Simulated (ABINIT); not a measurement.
# Barium (Im-3m): phonons and their coupling to the electrons, part 3 of 5

Aim: phonons of metallic Barium (Im-3m) and how strongly they couple to the electrons.

ABINIT 10.8.3; DFT PBE, scalar-relativistic, plane waves, PseudoDojo norm-conserving pseudopotentials.

So far. Step 3 (Relaxing the cell and atoms): The volume changes by +0.9 % in this run and stands +0.9 % from the first cell. The relaxed cell has a = 5.028 Å (conventional setting).

The database entry behind the starting cell differs from later determinations by our own check (0.1 to 0.3 % short, probably kX units), so it need not match the best structure at ambient conditions.

## (7) Interpolated phonon bands

anaddb transforms the dynamical matrices to force constants and back along the path; points of the mesh come back as solved, but for the sum rule and, in polar crystals, the LO-TO term at Γ; the rest is interpolation.

Input file anaddb.abi:

```
ddb_filepath "all_DDB"
output_file "anaddb.abo"
outdata_prefix "anaddb"
ifcflag 1
ngqpt 4 4 4
nqshft 1
q1shft 0.0 0.0 0.0
asr 1
chneut 0
dipdip 0
dipquad 0
quadquad 0
enunit 0
eivec 0
nph1l 62
qph1l 
    0.0 0.0 0.0 1.0
    0.05 -0.05 0.05 1.0
    0.1 -0.1 0.1 1.0
    0.15 -0.15 0.15 1.0
    0.2 -0.2 0.2 1.0
    0.25 -0.25 0.25 1.0
    0.3 -0.3 0.3 1.0
    0.35 -0.35 0.35 1.0
    0.4 -0.4 0.4 1.0
    0.45 -0.45 0.45 1.0
    0.5 -0.5 0.5 1.0
    0.45 -0.45 0.5 1.0
    0.4 -0.4 0.5 1.0
    0.35 -0.35 0.5 1.0
    0.3 -0.3 0.5 1.0
    0.25 -0.25 0.5 1.0
    0.2 -0.2 0.5 1.0
    0.15 -0.15 0.5 1.0
    0.1 -0.1 0.5 1.0
    0.05 -0.05 0.5 1.0
    0.0 0.0 0.5 1.0
    0.0 0.0 0.45 1.0
    0.0 0.0 0.4 1.0
    0.0 0.0 0.35 1.0
    0.0 0.0 0.3 1.0
    0.0 0.0 0.25 1.0
    0.0 0.0 0.2 1.0
    0.0 0.0 0.15 1.0
    0.0 0.0 0.1 1.0
    0.0 0.0 0.05 1.0
    0.0 0.0 0.0 1.0
    0.025 0.025 0.025 1.0
    0.05 0.05 0.05 1.0
    0.075 0.075 0.075 1.0
    0.1 0.1 0.1 1.0
    0.125 0.125 0.125 1.0
    0.15 0.15 0.15 1.0
    0.175 0.175 0.175 1.0
    0.2 0.2 0.2 1.0
    0.225 0.225 0.225 1.0
    0.25 0.25 0.25 1.0
    0.275 0.175 0.275 1.0
    0.3 0.1 0.3 1.0
    0.325 0.025 0.325 1.0
    0.35 -0.05 0.35 1.0
    0.375 -0.125 0.375 1.0
    0.4 -0.2 0.4 1.0
    0.425 -0.275 0.425 1.0
    0.45 -0.35 0.45 1.0
    0.475 -0.425 0.475 1.0
    0.5 -0.5 0.5 1.0
    0.25 0.25 0.25 1.0
    0.225 0.225 0.275 1.0
    0.2 0.2 0.3 1.0
    0.175 0.175 0.325 1.0
    0.15 0.15 0.35 1.0
    0.125 0.125 0.375 1.0
    0.1 0.1 0.4 1.0
    0.075 0.075 0.425 1.0
    0.05 0.05 0.45 1.0
    0.025 0.025 0.475 1.0
    0.0 0.0 0.5 1.0
```

Input file mrgddb.in:

```
all_DDB
merged
8
dfpt_gammao_DDB
dfpt_qo_DS1_DDB
dfpt_qo_DS2_DDB
dfpt_qo_DS3_DDB
dfpt_qo_DS4_DDB
dfpt_qo_DS5_DDB
dfpt_qo_DS6_DDB
dfpt_qo_DS7_DDB
```

The run is started by

```console
$ mrgddb < mrgddb.in > mrgddb.log
$ OMP_NUM_THREADS=1 anaddb anaddb.abi > anaddb.log
```

Numbers of over 12 decimals in the logs are rounded to 6 here.

anaddb.abo, the main output file:

```text
[banners, grids, parts of the stress and lines that vanish by symmetry left out]
-outvars_anaddb: echo values of input variables ----------------------

 Flags :
[...]
Phonon wavevector (reduced coordinates) :  0.00000  0.00000  0.00000
 Phonon energies in Hartree :
[...]
Phonon frequencies in cm-1    :
-  0.000000E+00  0.000000E+00  0.000000E+00
[...]
Phonon wavevector (reduced coordinates) :  0.05000 -0.05000  0.05000
 Phonon energies in Hartree :
[...]
Phonon frequencies in cm-1    :
-  1.076210E+01  1.076210E+01  1.206766E+01
[...]
Phonon wavevector (reduced coordinates) :  0.10000 -0.10000  0.10000
 Phonon energies in Hartree :
[...]
Phonon frequencies in cm-1    :
-  2.152820E+01  2.152820E+01  2.302036E+01
[...]
Phonon wavevector (reduced coordinates) :  0.15000 -0.15000  0.15000
 Phonon energies in Hartree :
[...]
Phonon frequencies in cm-1    :
-  3.203466E+01  3.203466E+01  3.223784E+01
  Phonon wavevector (reduced coordinates) :  0.20000 -0.20000  0.20000
 Phonon energies in Hartree :
[...]
Phonon frequencies in cm-1    :
-  3.988635E+01  4.180219E+01  4.180219E+01
  Phonon wavevector (reduced coordinates) :  0.25000 -0.25000  0.25000
 Phonon energies in Hartree :
[...]
Phonon frequencies in cm-1    :
-  4.678296E+01  5.043693E+01  5.043693E+01
  Phonon wavevector (reduced coordinates) :  0.30000 -0.30000  0.30000
 Phonon energies in Hartree :
[...]
Phonon frequencies in cm-1    :
-  5.375453E+01  5.784057E+01  5.784057E+01
  Phonon wavevector (reduced coordinates) :  0.35000 -0.35000  0.35000
 Phonon energies in Hartree :
[...]
Phonon frequencies in cm-1    :
-  6.089674E+01  6.409020E+01  6.409020E+01
  Phonon wavevector (reduced coordinates) :  0.40000 -0.40000  0.40000
 Phonon energies in Hartree :
[...]
Phonon frequencies in cm-1    :
-  6.739614E+01  6.910316E+01  6.910316E+01
  Phonon wavevector (reduced coordinates) :  0.45000 -0.45000  0.45000
 Phonon energies in Hartree :
[...]
Phonon frequencies in cm-1    :
-  7.200248E+01  7.246971E+01  7.246971E+01
  Phonon wavevector (reduced coordinates) :  0.50000 -0.50000  0.50000
 Phonon energies in Hartree :
[...]
Phonon frequencies in cm-1    :
-  7.367055E+01  7.367055E+01  7.367055E+01
  Phonon wavevector (reduced coordinates) :  0.45000 -0.45000  0.50000
 Phonon energies in Hartree :
[...]
Phonon frequencies in cm-1    :
-  7.225628E+01  7.306672E+01  7.363791E+01
  Phonon wavevector (reduced coordinates) :  0.40000 -0.40000  0.50000
 Phonon energies in Hartree :
[...]
Phonon frequencies in cm-1    :
-  6.817891E+01  7.134342E+01  7.356116E+01
  Phonon wavevector (reduced coordinates) :  0.35000 -0.35000  0.50000
 Phonon energies in Hartree :
[...]
Phonon frequencies in cm-1    :
-  6.191472E+01  6.874020E+01  7.348767E+01
[...]
Phonon wavevector (reduced coordinates) :  0.17500  0.17500  0.32500
 Phonon energies in Hartree :
[...]
Phonon frequencies in cm-1    :
-  4.600382E+01  5.560464E+01  6.400870E+01
  Phonon wavevector (reduced coordinates) :  0.15000  0.15000  0.35000
 Phonon energies in Hartree :
[...]
Phonon frequencies in cm-1    :
-  4.225112E+01  5.525018E+01  6.631763E+01
  Phonon wavevector (reduced coordinates) :  0.12500  0.12500  0.37500
 Phonon energies in Hartree :
[...]
Phonon frequencies in cm-1    :
-  3.829113E+01  5.469015E+01  6.836659E+01
  Phonon wavevector (reduced coordinates) :  0.10000  0.10000  0.40000
 Phonon energies in Hartree :
[...]
Phonon frequencies in cm-1    :
-  3.423035E+01  5.394909E+01  7.011133E+01
  Phonon wavevector (reduced coordinates) :  0.07500  0.07500  0.42500
 Phonon energies in Hartree :
[...]
Phonon frequencies in cm-1    :
-  3.028609E+01  5.311899E+01  7.151126E+01
  Phonon wavevector (reduced coordinates) :  0.05000  0.05000  0.45000
 Phonon energies in Hartree :
[...]
Phonon frequencies in cm-1    :
-  2.682555E+01  5.234620E+01  7.253383E+01
  Phonon wavevector (reduced coordinates) :  0.02500  0.02500  0.47500
 Phonon energies in Hartree :
[...]
Phonon frequencies in cm-1    :
-  2.437099E+01  5.179460E+01  7.315617E+01
  Phonon wavevector (reduced coordinates) :  0.00000  0.00000  0.50000
 Phonon energies in Hartree :
[...]
Phonon frequencies in cm-1    :
-  2.346906E+01  5.159418E+01  7.336504E+01
-
```

Run time: 0.54 s. Hardware: 1 thread of Arm Neoverse V2, shared host.

Read from the output:

```yaml
lowest_frequency_on_the_path: 0 cm⁻¹
```

Anaddb. The phonon branches at the labelled points (cm⁻¹):

```
    point  branch 1  branch 2  branch 3
        Γ         0         0         0
  halfway        47        50        50
        H        74        74        74
  halfway        46        62        74
        N        24        52        73
  halfway        17        36        51
        Γ         0         0         0
  halfway        33        33        61
        P        56        56        56
  halfway        39        68        68
        H        74        74        74
jump to P        56        56        56
  halfway        38        55        68
        N        24        52        73
```

The phonon branches as a text plot (rows in cm⁻¹):

```
     72 |          ************                        ****    **
     69 |         *   **       *                      *       *
     66 |         *     *       *           ***     **  *    *
     63 |        *     * *                     *   *        *
     60 |        *        *                *     **        *
     57 |       *                               *      *   ***
     54 |       *       *  *              *    *           *  **
     51 |     **            ***  *               *              *
     48 |     **               *              *
     45 |                *      *            *    *   *     *
     41 |    *                    *      *                   *
     38 |    *            *                 *      * *
     35 |                        *                  *         *
     32 |   *                      *       *
     29 |                         *     *
     26 |                  *              *                    *
     23 |  *                ****   **                           *
     20 |                       *        *
     17 |                        *
     14 |                         * *  **
     11 | *                        * *
      8 |                           ** *
      5 |                            *
      2 |*                            *
         Γ           H       N        Γ         P        H|P    N
```

All branches are real along the path.

## (8) Density of states

Sums over the zone need many more wavevectors than were solved, so the interpolation is sampled on a dense mesh.

Input file anaddb.abi:

```
ddb_filepath "all_DDB"
output_file "anaddb.abo"
outdata_prefix "anaddb"
ifcflag 1
ngqpt 4 4 4
nqshft 1
q1shft 0.0 0.0 0.0
asr 1
chneut 0
dipdip 0
dipquad 0
quadquad 0
prtdos 2
ng2qpt 13 13 13
dosdeltae 4.5563e-06
ntemper 11
temperinc 100.0
tempermin 0.0
```

The run is started by

```console
$ OMP_NUM_THREADS=1 anaddb anaddb.abi > anaddb.log
```

anaddb.abo, the main output file:

```text
[banners, grids, parts of the stress and lines that vanish by symmetry left out]
-outvars_anaddb: echo values of input variables ----------------------

 Flags :
     ifcflag         1
 Miscellaneous information :
         asr         1
      chneut         0
 Interatomic Force Constants Inputs :
      dipdip         0
     dipquad         0
    quadquad         0
      ifcana         0
      ifcout         0
 Description of grid 1 :
        brav         1
       ngqpt         4         4         4
      nqshft         1
      q1shft
                     0.00000000E+00  0.00000000E+00  0.00000000E+00
 Phonon DOS information :
   dosdeltae  4.55630000E-06
    dossmear  4.55633525E-06
 Description of grid 2 (Fourier interp. or BZ sampling):
      ng2qpt        13        13        13
      ngrids         4
      q2shft         0.00000000E+00  0.00000000E+00  0.00000000E+00

================================================================================

 read the DDB information and perform some checks

  ==== Info on the Cryst% object ====
 Real(R)+Recip(G) space primitive vectors, cartesian coordinates (Bohr,Bohr^-1):
 R(1)= -4.7508091  4.7508091  4.7508091  G(1)=  0.0000000  0.1052452  0.1052452
 R(2)=  4.7508091 -4.7508091  4.7508091  G(2)=  0.1052452  0.0000000  0.1052452
 R(3)=  4.7508091  4.7508091 -4.7508091  G(3)=  0.1052452  0.1052452  0.0000000
 Unit cell volume ucvol=  4.2890660E+02 bohr^3
 Angles (23,13,12)=  1.09471221E+02  1.09471221E+02  1.09471221E+02 degrees
 Time-reversal symmetry is present
 Reduced atomic positions [iatom, xred, symbol]:
    1)    0.0000000  0.0000000  0.0000000  Ba

 DDB file with 8 blocks has been read.

================================================================================

 Calculation of the interatomic forces

       Homogeneous q point set in the B.Z.
 Grid q points  :       64
  1)   0.00000000E+00  0.00000000E+00  0.00000000E+00
  2)   2.50000000E-01  0.00000000E+00  0.00000000E+00
  3)   5.00000000E-01  0.00000000E+00  0.00000000E+00
  4)  -2.50000000E-01  0.00000000E+00  0.00000000E+00
  5)   0.00000000E+00  2.50000000E-01  0.00000000E+00
  6)   2.50000000E-01  2.50000000E-01  0.00000000E+00
  7)   5.00000000E-01  2.50000000E-01  0.00000000E+00
  8)  -2.50000000E-01  2.50000000E-01  0.00000000E+00
  9)   0.00000000E+00  5.00000000E-01  0.00000000E+00
 10)   2.50000000E-01  5.00000000E-01  0.00000000E+00
 11)   5.00000000E-01  5.00000000E-01  0.00000000E+00
 12)  -2.50000000E-01  5.00000000E-01  0.00000000E+00
 13)   0.00000000E+00 -2.50000000E-01  0.00000000E+00
 14)   2.50000000E-01 -2.50000000E-01  0.00000000E+00
[...]
58)   2.50000000E-01  5.00000000E-01 -2.50000000E-01
 59)   5.00000000E-01  5.00000000E-01 -2.50000000E-01
 60)  -2.50000000E-01  5.00000000E-01 -2.50000000E-01
 61)   0.00000000E+00 -2.50000000E-01 -2.50000000E-01
 62)   2.50000000E-01 -2.50000000E-01 -2.50000000E-01
 63)   5.00000000E-01 -2.50000000E-01 -2.50000000E-01
 64)  -2.50000000E-01 -2.50000000E-01 -2.50000000E-01

 The interatomic forces have been obtained

================================================================================

 Calculation of phonon density of states

 Average speed of sound partial sums:     0.6980527439E-03 (at units)
-                                   =           1.5271 [km/s]

 Debye frequency from partial sums:     0.3607870867E-03 (Ha)
-                                 =     0.2373864993E+01 (THz)
-Debye temperature from partial sums:     0.1139275513E+03 (K)

 Average speed of sound:     0.5541861861E-03 (at units)
-                      =           1.2124 [km/s]

 Debye frequency from DOS:     0.2864299601E-03 (Ha)
-                        =     0.1884618603E+01 (THz)
-Debye temperature from DOS:     0.9044742775E+02 (K)

-
```

The job ended after 0.54 s (1 thread).

This step gave:

```
share of modes beyond 3i cm⁻¹ on the dense interpolated mesh : 0
zero-point energy per atom                                   : 9.16 meV
heat capacity at 300 K                                       : 24.82 J/(mol atoms K)
vibrational entropy at 300 K                                 : 62.61 J/(mol atoms K)
```

The phonon density of states has structure finer than the step of the table below, so its rows give means over 5 cm⁻¹, whole bins alone (the curve runs from -30 to 104 cm⁻¹). Peaks (cm⁻¹: height): 36.0: 0.0591, 54.0: 0.0732, 71.0: 0.111.

Tetrahedra. Table of phonon density of states by wavenumber; means over each step:

wavenumber (cm⁻¹), phonon density of states (1/cm⁻¹/cell) and a bar:
```
       -5      0.000 
        0      0.000 
        5      0.001 
       10      0.002 #
       15      0.007 ##
       20      0.016 #####
       25      0.037 ############
       30      0.050 ################
       35      0.056 ##################
       40      0.044 ##############
       45      0.042 #############
       50      0.055 #################
       55      0.066 #####################
       60      0.050 ################
       65      0.065 ####################
       70      0.095 ##############################
       75      0.004 #
       80      0.000
```

Harmonic thermodynamic functions per atom, summed over the density of states scaled to three modes an atom; melting is ignored. Thermodynamic functions:

```
T (K)  F_vib (meV/atom)  S (J/mol-atom/K)  C_V (J/mol-atom/K)
    0              9.16                 0                   0
   50              4.84             20.01               20.92
  100             -9.98             35.71               23.83
  200            -56.68             52.58               24.66
  300            -116.7             62.61               24.82
  400            -185.5             69.76               24.87
  500            -260.8             75.31                24.9
  600            -341.2             79.85               24.91
  700              -426             83.69               24.92
  800            -514.5             87.02               24.93
  900            -606.3             89.95               24.93
 1000            -700.9             92.58               24.93
```

At 300 K the heat capacity has reached 99 % of the Dulong-Petit value.

## (9) Levels on a dense mesh

The coupling is a sum over pairs of states at the Fermi level and needs a much denser mesh than the density does.

Input file nscf.abi:

```
# bands on a dense mesh
iscf -2
getden_filepath "gso_DEN"
tolwfr 1.0d-16
nbdbuf 2
prtwf 1

# basis, mesh and filling
ecut 21.5
ngkpt 24 24 24
nshiftk 1
shiftk 0.0 0.0 0.0
istwfk *1
occopt 7
tsmear 0.01
nband 11
nstep 100
diemac 1000000.0
prtebands 0
prtgsr 0

# cell and atoms
acell 3*1.0 Angstrom
rprim 
    -2.514019909 2.514019909 2.514019909
    2.514019909 -2.514019909 2.514019909
    2.514019909 2.514019909 -2.514019909
ntypat 1
znucl 56
natom 1
typat 1
xred 
    0.0 0.0 0.0
pp_dirpath "./pseudo"
pseudos "Ba.upf"
```

The run is started by

```console
$ OMP_NUM_THREADS=1 mpirun -n 4 abinit nscf.abi > nscf.log
```

nscf.abo, the main output file:

```text
[banners, grids, parts of the stress and lines that vanish by symmetry left out]
- input  file    -> nscf.abi
- output file    -> nscf.abo
- root for input  files -> nscfi
[...]
Symmetries : space group Im -3 m (#229); Bravais cI (body-center cubic)
[...]
mpw =        2093          nfft =       46656          nkpt =         413
[...]
== DATASET  1 ==================================================================
[...]
cutoff_energies: {ecut:  21.5, pawecutdg:  -1.0, }
[...]
-outvars: echo values of variables after computation
            acell      1.8897261259E+00  1.8897261259E+00  1.8897261259E+00 Bohr
================================================================================
```

The job ended after 36 s (4 MPI ranks).

(Part 3 of 5 ends here.)

[Host names and launcher messages were left out of these logs when they were recorded.]

[Logs are printed without paths, hosts, clocks, repeated set-up lines and the standing remarks that a program may print on its own settings, such as how far it seeks lower states.]

[Hosts, paths, dates, database ids (printed as entryN), source tags and the programs' standing remarks are cut or masked in the printed files.]
